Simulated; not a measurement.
## Magnetic state of EuCoGe3 from several starts: cost of one run

PBEsol with U = 6 eV on Eu f; plane-wave spin-polarised DFT, collinear, default PAW files, self-consistent single point. The cell holds 5 atoms.

File input.yaml:

```yaml
crystal:
  lattice:
    - [-2.1443181821, 2.1443181821, 4.9292683347]
    - [2.1443181821, -2.1443181821, 4.9292683347]
    - [2.1443181821, 2.1443181821, -4.9292683347]
  atoms:
    - { symbol: Eu, position: [0.99712673, 0.99712673, 0.0], spin: 7.0 }
    - { symbol: Co, position: [0.65732027, 0.65732027, 0.0], spin: -2.0 }
    - { symbol: Ge, position: [0.42741127, 0.42741127, 0.0] }
    - { symbol: Ge, position: [0.75062285, 0.25062285, 0.5] }
    - { symbol: Ge, position: [0.25062285, 0.75062285, 0.5] }
magnetization:
  spin_polarized: true
kpoints:
  mp_grid: { grid: [12, 12, 12] }
hamiltonian:
  xc: pbesol
  hubbard:
    sites: [{ species: Eu, l: f, u_eff: 6.0 }]
    projectors: ortho-atomic
scf:
  occupations: { method: fermi_dirac, width: 0.05 }
  lower_state_search: "off"
checkpoint:
  write: ground.run
  compress: false
  write_wavefunctions: false
  write_every: 100000
```

Command:

```console
$ dft run input.yaml --threads 4 --pin off --max-ram 8192MiB --backend cpu --events-out ev --progress --plain --runs-dir out
```

The cutoff in use is 420 eV. For reference, a run of the same kind (10 atoms, 242 k-points, 102 bands, 3,533 plane waves and two spins; 20 SCF cycles) took 2.6 min and 5.8 GiB on the same hardware.

**Question.** How long does this run take on 4 threads of Intel Xeon Platinum 8488C (Sapphire Rapids), shared host, and how much memory does it need?

A cutoff of 420 eV is a sphere of radius 10.5 Å⁻¹, so a cell of 91 Å³ holds about V·G³/6π² = 1,772 plane waves. Symmetry cuts the 12×12×12 mesh from 1728 to 163 points. The run has 163 k-points, 51 bands, 1,753 plane waves and two spins. Taking the work of a cycle as k-points × spins × bands × plane waves, that is 0.17 times the reference, or 26 s at the reference's 20 cycles. The run needed as many. One copy of the wavefunctions takes 0.43 GiB at 16 bytes a coefficient, against 2.6 GiB in the reference; grids, projectors and work arrays come on top. Measured: about 52 s, with a peak of 1.5 GiB. The run took longer than this simple count says.

[Logs and program files are shortened in this print: banners, set-up blocks, solver, clock and traceback lines can be left out without a mark of their own.]

[Logs are printed without paths, hosts, clocks, repeated set-up lines and the standing remarks that a program may print on its own settings, such as how far it seeks lower states.]

[Hosts, paths, dates, database ids (printed as entryN), source tags and the programs' standing remarks are cut or masked in the printed files.]

[Where a cell is said to come from a database of computed structures, the database is the Materials Project.]
